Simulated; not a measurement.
# The substitutional impurity I_O in SrO (Fm-3m) at charge −1

Aim: the structure, spin and electronic states of I_O in SrO (Fm-3m) with charge −1. The model is a cell of 54 host atoms with 1 O taken out and 1 I put in.

Calculated with an electronic-structure code; plane-wave PAW DFT, r2SCAN; relaxation and single points of a defect supercell at fixed charge in a uniform background.

### Step 1. The starting structure

The cell holds 54 atoms: 27 Sr, 26 O and 1 I. Cell: a = 10.947 Å, b = 10.947 Å, c = 10.947 Å, α = 60.0°, β = 60.0°, γ = 60.0°. It derives from SrO (space group Fm-3m). Nearest the centre at fractional (0.667, 0.667, 0.333): I52 at 0.00 Å, Sr27 at 2.58 Å, Sr33 at 2.58 Å, Sr31 at 2.58 Å, Sr43 at 2.58 Å, Sr45 at 2.58 Å, Sr49 at 2.58 Å, O46 at 3.65 Å. The cell carries charge −1.

The host's dielectric constants go in as inputs: 3.86 for the electrons alone, 21.43 with the ions, computed on the host (DFPT, PBEsol, on the r2SCAN cell), and a cell off the functional's own equilibrium shifts the ionic part.

The cell's shortest repeat is 10.9 Å.

### Step 2. Relaxing the atoms, r2SCAN

Random displacements of about 0.05 Å break the site symmetry at the start, so that the relaxation can reach a distorted minimum if there is one. Forces are taken at one point at (¼, ¼, ¼). The cell holds 1 electron more than the neutral one, with a uniform background that keeps it neutral on the whole.

The input, qm1.relax/input.yaml:

```yaml
crystal:
  lattice:
    - [0.0, 7.74040792, 7.74040792]
    - [7.74040792, 0.0, 7.74040792]
    - [7.74040792, 7.74040792, 0.0]
  atoms:
    - { symbol: Sr, position: [0.16666667, 0.16666667, 0.16666667] }
    - { symbol: O, position: [0.0, 0.0, 0.0] }
    - { symbol: Sr, position: [0.16666667, 0.16666667, 0.5] }
    - { symbol: O, position: [0.0, 0.0, 0.33333333] }
    - { symbol: Sr, position: [0.16666667, 0.16666667, 0.83333333] }
    - { symbol: O, position: [0.0, 0.0, 0.66666667] }
    - { symbol: Sr, position: [0.16666667, 0.5, 0.16666667] }
    - { symbol: O, position: [0.0, 0.33333333, 0.0] }
    - { symbol: Sr, position: [0.16666667, 0.5, 0.5] }
    - { symbol: O, position: [0.0, 0.33333333, 0.33333333] }
    - { symbol: Sr, position: [0.16666667, 0.5, 0.83333333] }
    - { symbol: O, position: [0.0, 0.33333333, 0.66666667] }
    - { symbol: Sr, position: [0.16666667, 0.83333333, 0.16666667] }
    - { symbol: O, position: [0.0, 0.66666667, 0.0] }
    - { symbol: Sr, position: [0.16666667, 0.83333333, 0.5] }
    - { symbol: O, position: [0.0, 0.66666667, 0.33333333] }
    - { symbol: Sr, position: [0.16666667, 0.83333333, 0.83333333] }
    - { symbol: O, position: [0.0, 0.66666667, 0.66666667] }
    - { symbol: Sr, position: [0.5, 0.16666667, 0.16666667] }
    - { symbol: O, position: [0.33333333, 0.0, 0.0] }
    - { symbol: Sr, position: [0.5, 0.16666667, 0.5] }
    - { symbol: O, position: [0.33333333, 0.0, 0.33333333] }
    - { symbol: Sr, position: [0.5, 0.16666667, 0.83333333] }
    - { symbol: O, position: [0.33333333, 0.0, 0.66666667] }
    - { symbol: Sr, position: [0.5, 0.5, 0.16666667] }
    - { symbol: O, position: [0.33333333, 0.33333333, 0.0] }
    - { symbol: Sr, position: [0.5, 0.5, 0.5] }
    - { symbol: O, position: [0.33333333, 0.33333333, 0.33333333] }
    - { symbol: Sr, position: [0.5, 0.5, 0.83333333] }
    - { symbol: O, position: [0.33333333, 0.33333333, 0.66666667] }
    - { symbol: Sr, position: [0.5, 0.83333333, 0.16666667] }
    - { symbol: O, position: [0.33333333, 0.66666667, 0.0] }
    - { symbol: Sr, position: [0.5, 0.83333333, 0.5] }
    - { symbol: O, position: [0.33333333, 0.66666667, 0.33333333] }
    - { symbol: Sr, position: [0.5, 0.83333333, 0.83333333] }
    - { symbol: O, position: [0.33333333, 0.66666667, 0.66666667] }
    - { symbol: Sr, position: [0.83333333, 0.16666667, 0.16666667] }
    - { symbol: O, position: [0.66666667, 0.0, 0.0] }
    - { symbol: Sr, position: [0.83333333, 0.16666667, 0.5] }
    - { symbol: O, position: [0.66666667, 0.0, 0.33333333] }
    - { symbol: Sr, position: [0.83333333, 0.16666667, 0.83333333] }
    - { symbol: O, position: [0.66666667, 0.0, 0.66666667] }
    - { symbol: Sr, position: [0.83333333, 0.5, 0.16666667] }
    - { symbol: O, position: [0.66666667, 0.33333333, 0.0] }
    - { symbol: Sr, position: [0.83333333, 0.5, 0.5] }
    - { symbol: O, position: [0.66666667, 0.33333333, 0.33333333] }
    - { symbol: Sr, position: [0.83333333, 0.5, 0.83333333] }
    - { symbol: O, position: [0.66666667, 0.33333333, 0.66666667] }
    - { symbol: Sr, position: [0.83333333, 0.83333333, 0.16666667] }
    - { symbol: O, position: [0.66666667, 0.66666667, 0.0] }
    - { symbol: Sr, position: [0.83333333, 0.83333333, 0.5] }
    - { symbol: I, position: [0.66666667, 0.66666667, 0.33333333] }
    - { symbol: Sr, position: [0.83333333, 0.83333333, 0.83333333] }
    - { symbol: O, position: [0.66666667, 0.66666667, 0.66666667] }
  host:
    repeats: [3, 3, 3]
    atoms:
      - { symbol: Sr, position: [0.5, 0.5, 0.5] }
      - { symbol: O, position: [0.0, 0.0, 0.0] }
total_charge: -1
basis:
  ecutwfc: 500
  xc_grid: 2
hamiltonian:
  xc: r2scan
  pseudopotentials: { kind: paw, paw: { folder: soft_1 } }
kpoints:
  mp_grid: { grid: [1, 1, 1], shift: [0.25, 0.25, 0.25] }
scf:
  occupations: { method: fixed }
  max_iter: 100
output:
  forces: true
  charged_corrections:
    epsilon: 3.86
    static_epsilon: 21.43
    defect_position: [0.666667, 0.666667, 0.333333]
relax:
  f_tol: 0.02
  max_steps: 80
  random_displacement: { amplitude: 0.05, seed: 5674 }
checkpoint:
  write: "../qm1.relax.run"
  compress: false
  write_wavefunctions: true
  write_every: 100000
```

Run with:

```bash
$ dft run input.yaml --threads 4 --pin off --max-ram 15073MiB --backend cpu --events-out ev --progress --plain --runs-dir out
```

Numbers of over 12 decimals in the logs are rounded to 6 here.

What it wrote:

```text
[... repeated set-up lines and file paths are left out, and long positions are rounded to six places ...]
Engine: dft, x86_64-unknown-linux-gnu
Pseudopotentials: kind: paw
Pseudopotential: Sr, paw, valence charge 10, recommended cutoff 500 eV (meta_gga), soft_1/Sr.paw
Pseudopotential: O, paw, valence charge 6, recommended cutoff 500 eV (meta_gga), soft_1/O.paw
Pseudopotential: I, paw, valence charge 17, recommended cutoff 500 eV (meta_gga), soft_1/I.paw
Functional definition: r2SCAN
  parameter k0 = 0.174
  parameter k1 = 0.065
  parameter a1 = 4.9479
  exchange = r2scan_x(k0 = k0, k1 = k1, a1 = a1)
  correlation = r2scan_c
Crystal: 54 atoms, lattice volume = 927.516 Å³
Basis set: ecut = 500 eV, 23505 PW (Γ), exchange–correlation on 160×160×160 points (8 copies of the dense FFT grid, shifted against one another)
Bands: 276, of which v1, the nominal top of the filled ones, is band 222 counted from 1 (221 counted from 0)
Symmetry: 1 space group operations
k-points: 1
Non-local potential: Sr, projectors of the file, l = 0: 3, l = 1: 2, l = 2: 2
Non-local potential: O, projectors of the file, l = 0: 2, l = 1: 2, l = 2: 1
Non-local potential: I, projectors of the file, l = 0: 2, l = 1: 2, l = 2: 2, l = 3: 1
PAW form: soft (Blöchl's): semilocal exchange-correlation on the pseudo side does not see the compensation charge
PAW frozen core: Sr, regenerated for the run's functional (the file was generated under x = pbe(κ = 0.804, μ = 0.219515), c = pbe(β = 0.066725))
PAW frozen core: O, regenerated for the run's functional (the file was generated under x = pbe(κ = 0.804, μ = 0.219515), c = pbe(β = 0.066725))
PAW frozen core: I, regenerated for the run's functional (the file was generated under x = pbe(κ = 0.804, μ = 0.219515), c = pbe(β = 0.066725))
PAW one-centre angular grid: Sr, 302 points (default); XC on 160 Gauss nodes
PAW one-centre angular grid: O, 302 points (default); XC on 160 Gauss nodes
PAW one-centre angular grid: I, 590 points (default); XC on 160 Gauss nodes
Initial density: superposition of atomic densities (chi_scale 0.1, normalization cell, long waves kept (reshape's long-wave potential 0.03 eV rms))
Initial wavefunctions: pseudopotential atomic-orbital guess
Functional: x = r2scan, c = r2scan; τ floored in thin density (d = 2e-4 eV/Å³)
SCF iter   1: F=—  HF=-118368.901747 eV  |F-HF|=—  |Δ(HF+E_count)|=         —  Δρ=7.92e-2  dr2=4.68e1  dr2_τ=2.10e0  ethr=3.10e-3  ⟨swp⟩=11.0  Hψ=1091  notcnv=0  defer=52
preconditioner: auto → Resta (q_TF=auto, 2.413 Å⁻¹)  ε∞=3.2  [insulator: Δε(μ)=0.057 eV  Ē_g=15.854 eV  n_scr=228 (ndim 8)  ℏωp=23.8 eV  f_vac=0.000  ε∞_Penn≈3.2]
SCF iter   2: F=—  HF=-118366.556641 eV  |F-HF|=—  |Δ(HF+E_count)|=    2.35e0  Δρ=3.11e-2  dr2=1.12e1  dr2_τ=1.63e0  ethr=3.10e-3  ⟨swp⟩=4.0  Hψ=588  notcnv=0  defer=52
SCF iter   3: F=—  HF=-118366.011895 eV  |F-HF|=—  |Δ(HF+E_count)|=   5.45e-1  Δρ=1.57e-2  dr2=2.59e0  dr2_τ=1.09e-1  ethr=2.51e-3  ⟨swp⟩=2.0  Hψ=366  notcnv=0  defer=52
SCF iter   4: F=—  HF=-118366.858604 eV  |F-HF|=—  |Δ(HF+E_count)|=   8.47e-1  Δρ=6.42e-3  dr2=6.80e-1  dr2_τ=1.59e-2  ethr=5.83e-4  ⟨swp⟩=3.0  Hψ=490  notcnv=0  defer=52
SCF iter   5: F=—  HF=-118366.913905 eV  |F-HF|=—  |Δ(HF+E_count)|=   5.53e-2  Δρ=3.84e-3  dr2=2.98e-1  dr2_τ=9.64e-3  ethr=1.53e-4  ⟨swp⟩=5.0  Hψ=426  notcnv=0  defer=52
SCF iter   6: F=—  HF=-118366.895236 eV  |F-HF|=—  |Δ(HF+E_count)|=   1.87e-2  Δρ=2.89e-3  dr2=1.63e-1  dr2_τ=8.41e-4  ethr=6.71e-5  ⟨swp⟩=3.0  Hψ=314  notcnv=0  defer=52
SCF iter   7: F=—  HF=-118366.883108 eV  |F-HF|=—  |Δ(HF+E_count)|=   1.21e-2  Δρ=2.25e-3  dr2=1.02e-1  dr2_τ=6.55e-4  ethr=3.68e-5  ⟨swp⟩=3.0  Hψ=233  notcnv=0  defer=52
SCF iter   8: F=—  HF=-118366.873569 eV  |F-HF|=—  |Δ(HF+E_count)|=   9.54e-3  Δρ=1.27e-3  dr2=2.91e-2  dr2_τ=3.07e-4  ethr=2.29e-5  ⟨swp⟩=4.0  Hψ=317  notcnv=0  defer=52
SCF iter   9: F=—  HF=-118366.871867 eV  |F-HF|=—  |Δ(HF+E_count)|=   1.70e-3  Δρ=6.20e-4  dr2=7.31e-3  dr2_τ=1.15e-4  ethr=6.55e-6  ⟨swp⟩=4.0  Hψ=425  notcnv=0  defer=52
SCF iter  10: F=—  HF=-118366.873565 eV  |F-HF|=—  |Δ(HF+E_count)|=   1.70e-3  Δρ=5.58e-4  dr2=5.60e-3  dr2_τ=8.72e-5  ethr=1.65e-6  ⟨swp⟩=2.0  Hψ=358  notcnv=0  defer=52
SCF iter  11: F=—  HF=-118366.873411 eV  |F-HF|=—  |Δ(HF+E_count)|=   1.54e-4  Δρ=2.80e-4  dr2=1.36e-3  dr2_τ=2.75e-5  ethr=1.26e-6  ⟨swp⟩=2.0  Hψ=313  notcnv=0  defer=52
SCF iter  12: F=—  HF=-118366.873412 eV  |F-HF|=—  |Δ(HF+E_count)|=   1.08e-6  Δρ=1.58e-4  dr2=4.28e-4  dr2_τ=6.58e-6  ethr=3.05e-7  ⟨swp⟩=2.0  Hψ=431  notcnv=0  defer=52
SCF iter  13: F=—  HF=-118366.873411 eV  |F-HF|=—  |Δ(HF+E_count)|=   9.66e-7  Δρ=1.06e-4  dr2=2.16e-4  dr2_τ=2.05e-6  ethr=9.64e-8  ⟨swp⟩=2.0  Hψ=229  notcnv=0  defer=52
SCF iter  14: F=—  HF=-118366.873406 eV  |F-HF|=—  |Δ(HF+E_count)|=   4.60e-6  Δρ=3.64e-5  dr2=2.18e-5  dr2_τ=4.90e-7  ethr=4.86e-8  ⟨swp⟩=2.0  Hψ=229  notcnv=0  defer=52
SCF iter  15: F=-118366.873405 eV  HF=-118366.873406 eV  |F-HF|=3.86e-7  |Δ(HF+E_count)|=   4.93e-7  Δρ=8.09e-6  dr2=9.86e-7  dr2_τ=2.51e-8  ethr=2.25e-9  ⟨swp⟩=8.0  Hψ=1021  notcnv=0
SCF 1 converged in 15 iterations: F = -118366.873405 eV  dr2 = 9.86e-7
  greatest PAW one-centre occupation: 0.999 electrons in one spin orbital (limit 2), on the I atom at site 51 (counted from 0), in its partial waves of l = 2
relax step   1: F+E_penalty+E_count = -118366.87340541 eV  Δ(F+E_penalty+E_count) = +0.000e0 eV  max|allowed force component| = 7.966e0 eV/Å  Δτ_max = 0.0000 Å  (15 SCF iters, dr2 threshold 1.00e-5 eV, accepted)
[... the SCF cycles and remarks between the steps are left out from here to the last step ...]
relax step   2: F+E_penalty+E_count = -118371.41407640 eV  Δ(F+E_penalty+E_count) = -4.541e0 eV  max|allowed force component| = 2.648e0 eV/Å  Δτ_max = 0.1949 Å  (8 SCF iters, dr2 threshold 1.00e-4 eV, accepted)
relax step   3: F+E_penalty+E_count = -118372.64787781 eV  Δ(F+E_penalty+E_count) = -1.234e0 eV  max|allowed force component| = 7.875e-1 eV/Å  Δτ_max = 0.1836 Å  (7 SCF iters, dr2 threshold 1.00e-4 eV, accepted)
relax step   4: F+E_penalty+E_count = -118372.94127642 eV  Δ(F+E_penalty+E_count) = -2.934e-1 eV  max|allowed force component| = 3.572e-1 eV/Å  Δτ_max = 0.1178 Å  (6 SCF iters, dr2 threshold 5.48e-5 eV, accepted)
relax step   5: F+E_penalty+E_count = -118372.71769266 eV  Δ(F+E_penalty+E_count) = +2.236e-1 eV  max|allowed force component| = 8.798e-1 eV/Å  Δτ_max = 0.0889 Å  (7 SCF iters, dr2 threshold 1.13e-5 eV, rejected (line search))
relax step   6: F+E_penalty+E_count = -118372.99208063 eV  Δ(F+E_penalty+E_count) = -5.080e-2 eV  max|allowed force component| = 6.760e-2 eV/Å  Δτ_max = 0.0384 Å  (9 SCF iters, accepted)
relax step   7: F+E_penalty+E_count = -118372.99670309 eV  Δ(F+E_penalty+E_count) = -4.622e-3 eV  max|allowed force component| = 4.010e-2 eV/Å  Δτ_max = 0.0182 Å  (8 SCF iters, accepted)
relax step   8: F+E_penalty+E_count = -118372.99764124 eV  Δ(F+E_penalty+E_count) = -9.381e-4 eV  max|allowed force component| = 6.439e-2 eV/Å  Δτ_max = 0.0182 Å  (9 SCF iters, accepted)
relax step   9: F+E_penalty+E_count = -118373.00202743 eV  Δ(F+E_penalty+E_count) = -4.386e-3 eV  max|allowed force component| = 2.846e-2 eV/Å  Δτ_max = 0.0105 Å  (6 SCF iters, dr2 threshold 1.46e-6 eV, accepted)
SCF iter   1: F=—  HF=-118373.000753 eV  |F-HF|=—  |Δ(HF+E_count)|=         —  Δρ=7.19e-4  dr2=8.09e-3  dr2_τ=1.84e-2  ethr=5.68e-6  ⟨swp⟩=8.0  Hψ=711  notcnv=0  defer=52
SCF iter   2: F=—  HF=-118373.002187 eV  |F-HF|=—  |Δ(HF+E_count)|=   1.43e-3  Δρ=3.37e-4  dr2=1.53e-3  dr2_τ=7.81e-5  ethr=1.82e-6  ⟨swp⟩=3.0  Hψ=515  notcnv=0  defer=52
SCF iter   3: F=—  HF=-118373.002172 eV  |F-HF|=—  |Δ(HF+E_count)|=   1.52e-5  Δρ=1.93e-4  dr2=3.41e-4  dr2_τ=4.49e-5  ethr=3.45e-7  ⟨swp⟩=2.0  Hψ=410  notcnv=0  defer=52
SCF iter   4: F=—  HF=-118373.002148 eV  |F-HF|=—  |Δ(HF+E_count)|=   2.45e-5  Δρ=4.82e-5  dr2=2.43e-5  dr2_τ=1.37e-6  ethr=7.69e-8  ⟨swp⟩=2.0  Hψ=410  notcnv=0  defer=52
SCF iter   5: F=—  HF=-118373.003906 eV  |F-HF|=—  |Δ(HF+E_count)|=   1.76e-3  Δρ=1.32e-5  dr2=1.59e-6  dr2_τ=1.90e-7  ethr=5.47e-9  ⟨swp⟩=4.0  Hψ=532  notcnv=0  defer=52
SCF iter   6: F=—  HF=-118373.003907 eV  |F-HF|=—  |Δ(HF+E_count)|=   3.06e-7  Δρ=7.78e-6  dr2=4.23e-7  dr2_τ=5.18e-8  ethr=3.59e-10  ⟨swp⟩=2.0  Hψ=421  notcnv=0  defer=52
SCF iter   7: F=-118373.003906 eV  HF=-118373.003906 eV  |F-HF|=6.68e-9  |Δ(HF+E_count)|=   8.66e-9  Δρ=2.31e-6  dr2=3.55e-8  dr2_τ=5.48e-9  ethr=2.25e-11  ⟨swp⟩=4.0  Hψ=1136  notcnv=0
SCF 10 converged in 7 iterations: F = -118373.003906 eV  dr2 = 3.55e-8
relax step  10: F+E_penalty+E_count = -118373.00390649 eV  Δ(F+E_penalty+E_count) = -1.879e-3 eV  max|allowed force component| = 1.684e-2 eV/Å  Δτ_max = 0.0060 Å  (7 SCF iters, accepted)
NSCF: frozen V_eff on 1 k-points
the band table was solved once a step of the walk had ended and its energy, with any forces and stress, was formed, with the checks that follow a solve (1485 applications of the Hamiltonian). They found nothing against the state; [...]
iter 1 solved again at ethr=8.07e-12 eV; its pass at ethr=3.10e-3 eV (dr2=3.58e-8 eV) is discarded
SCF iter   1: F=—  HF=-118373.003906 eV  |F-HF|=—  |Δ(HF+E_count)|=         —  Δρ=2.32e-6  dr2=3.57e-8  dr2_τ=5.50e-9  ethr=8.07e-12  ⟨swp⟩=1.0  Hψ=768  notcnv=0
SCF iter   2: F=-118373.003907 eV  HF=-118373.003907 eV  |F-HF|=3.39e-9  |Δ(HF+E_count)|=   2.98e-9  Δρ=1.11e-6  dr2=7.17e-9  dr2_τ=1.30e-9  ethr=8.03e-12  ⟨swp⟩=4.0  Hψ=795  notcnv=0
SCF 11 converged in 2 iterations: F = -118373.003907 eV  dr2 = 7.17e-9
NSCF: frozen V_eff on 1 k-points
the band table was solved once a step of the walk had ended and its energy, with any forces and stress, was formed, with the checks that follow a solve (976 applications of the Hamiltonian). They found nothing against the state; [...]
SCF converged after 2 iterations
Free energy (F): -118373.003907 eV
Harris-Foulkes:  -118373.003907 eV  (|F-HF|=3.39e-9)
Internal energy: -118373.003907 eV  (E = F + TS)
E sigma→0 (E₀):  -118373.003907 eV
Fermi energy:    11.939318 eV
--- Per-component energies (eV) ---
  E_band       = -2117.088140
  E_kinetic    = 10989.822252
  E_local      = -25320.825163  (includes V_loc(G=0)·N_el)
  E_nonlocal   = 7741.748815
  E_hartree    = 7106.695077
  E_xc         = -6476.274092
  E_vxc        = -7487.117029  (∫ρ·V_xc dr)
  E_paw        = -82305.676168  (= ΣΔE_a)
  E_vpaw       = -2680.599249  (= ΣTr[D̂ρ^β])
  E_aug_tail   = 0.006298  (compensation charges beyond the density's cutoff)
  E_vtau       = 426.486090  (kinetic-family band-sum trace: ∫τ·v_τ [+ j·A + Jᵃ·Aᵃ] dr)
  E_ewald      = -30103.800569
  E_core_change = -4.700356  (= ΣΔE_core)
  E_smearing   = -0.000000  (= −TS)
  E_closure    = 0.000000  (closes the sum)
  E_deformation_potential = -18.971518  (in the stress; not in F)
  Σ components = -118373.003907   (vs F -118373.003907, Δ=0.00e0)
--- Forces (eV/Å), atoms counted from 1 ---
  atom   1  Sr    -0.00618555     0.00553142     0.00058196
  atom   2  O      0.00038783    -0.00121113    -0.00402307
  [... 24 atoms left out ...]
  atom  27  Sr    -0.00601189     0.00051163     0.00976674
  [... 3 atoms left out ...]
  atom  31  Sr     0.01484935    -0.01620556    -0.00166380
  [... 1 atom left out ...]
  atom  33  Sr     0.00249029    -0.00964904     0.00396157
  [... 2 atoms left out ...]
  atom  36  O     -0.00767228     0.00628175    -0.00207108
  [... 6 atoms left out ...]
  atom  43  Sr    -0.00161044     0.00581158    -0.00210118
  [... 1 atom left out ...]
  atom  45  Sr    -0.00643766     0.01688692    -0.00008713
  [... 2 atoms left out ...]
  atom  48  O      0.00861837    -0.00504720    -0.00877625
  atom  49  Sr     0.00168703     0.00284343    -0.01155105
  [... 2 atoms left out ...]
  atom  52  I     -0.00278531     0.00095864     0.00253021
  [... 1 atom left out ...]
  atom  54  O     -0.00928666    -0.00775021    -0.00851039
  max |Σ_I F_I| component: 3.49e-3 eV/Å
--- Charged-cell corrections in eV (Makov–Payne, q = -1.000 e, ε = 21.430) ---
  F (periodic)     = -118373.003907  (uncorrected; the corrections below are reported, never added to it)
  E_corr1          = +0.099502  (monopole, q²α_M/2εL)
  F Makov-Payne    = -118372.904404  (F + E_corr1; no measured alignment; for a localised charge, not one spread in a band: unchecked)
  no potential alignment in this run, which stands beside a crystal: run the host's input off dft write-host-input, and read the two finished runs by dft place-levels (neither reads a slab, a wire or a sheet, whose cell leaves a vacuum)
--- Band table (eV) ---
  k-point 0: bands = ["-37.4051", "-37.4047", "-37.3825", "-37.3756", [... 268 left out ...] "15.8504", "15.9396", "16.1114", "16.1875"]
--- Relaxed structure (10 steps of the walk, 9 accepted, 0 SCFs on fresh bases) ---
  F+E_penalty+E_count = -118373.00390649 eV   max|allowed force component| = 1.684e-2 eV/Å
  atoms:
    - { symbol: Sr, position: [0.166913, 0.164666, 0.169499] }
    - { symbol: O, position: [0.003737, 0.006631, -0.004803] }
    [... 24 atoms left out ...]
    - { symbol: Sr, position: [0.480033, 0.477005, 0.522856] }
    [... 3 atoms left out ...]
    - { symbol: Sr, position: [0.477861, 0.854042, 0.147831] }
    [... 1 atom left out ...]
    - { symbol: Sr, position: [0.478242, 0.854803, 0.520765] }
    [... 2 atoms left out ...]
    - { symbol: O, position: [0.329816, 0.666470, 0.670635] }
    [... 6 atoms left out ...]
    - { symbol: Sr, position: [0.854730, 0.480116, 0.145037] }
    [... 1 atom left out ...]
    - { symbol: Sr, position: [0.852427, 0.478070, 0.523282] }
    [... 2 atoms left out ...]
    - { symbol: O, position: [0.667053, 0.331170, 0.668766] }
    - { symbol: Sr, position: [0.855685, 0.852351, 0.145606] }
    [... 2 atoms left out ...]
    - { symbol: I, position: [0.666375, 0.666124, 0.334295] }
    [... 1 atom left out ...]
    - { symbol: O, position: [0.666691, 0.667812, 0.668921] }
```

Wall time 1.7 min (4 threads of Intel Xeon 6975P-C (Granite Rapids), shared host); peak memory 2.4 GiB.

Relaxation path:

```csv
step,energy less that of the first step (eV),largest force component (eV/Å)
1,0.0000,7.9655
2,-4.5407,2.6482
3,-5.7745,0.7875
4,-6.0679,0.3572
5,-5.8443,0.8798
6,-6.1187,0.0676
7,-6.1233,0.0401
8,-6.1242,0.0644
9,-6.1286,0.0285
10,-6.1305,0.0168
```

Relaxation step 5 was tried and not accepted.

The atoms that moved most (Å, from the sites as typed, ahead of the random displacement, the mean shift of all atoms taken out):

```csv
atom,dx,dy,dz,length
Sr27,-0.003,0.017,-0.326,0.327
Sr49,-0.018,0.004,0.326,0.327
Sr33,0.324,-0.013,0.004,0.325
Sr43,-0.324,-0.007,0.018,0.324
Sr45,0.008,0.322,-0.016,0.323
Sr31,0.012,-0.323,-0.005,0.323
O2,0.012,-0.014,0.086,0.088
O30,0.013,-0.012,-0.086,0.088
```

The largest force component ends at 0.0168 eV/Å, within the tolerance of 0.02 eV/Å. The energy fell by 6.13 eV, counted from the randomly displaced start.

Neighbours of I52 at the end:

```csv
atom,distance (Å)
Sr31,2.903
Sr45,2.903
Sr33,2.904
Sr43,2.905
Sr27,2.906
Sr49,2.907
O22,3.662
O48,3.664
O14,3.666
O40,3.668
O46,3.669
O34,3.670
O16,3.670
O50,3.674
O54,3.674
O36,3.683
```

(Continued in part 2 of 2.)

[Logs are printed without paths, hosts, clocks, repeated set-up lines and the standing remarks that a program may print on its own settings, such as how far it seeks lower states.]

[Hosts, paths, dates, database ids (printed as entryN), source tags and the programs' standing remarks are cut or masked in the printed files.]

[A defect's name tells the site on which it was built; relaxed atoms can leave that site.]

[For some hosts the program warned that the k-mesh of the response run may be too coarse for force constants and the static dielectric constant; such warnings are not shown here.]
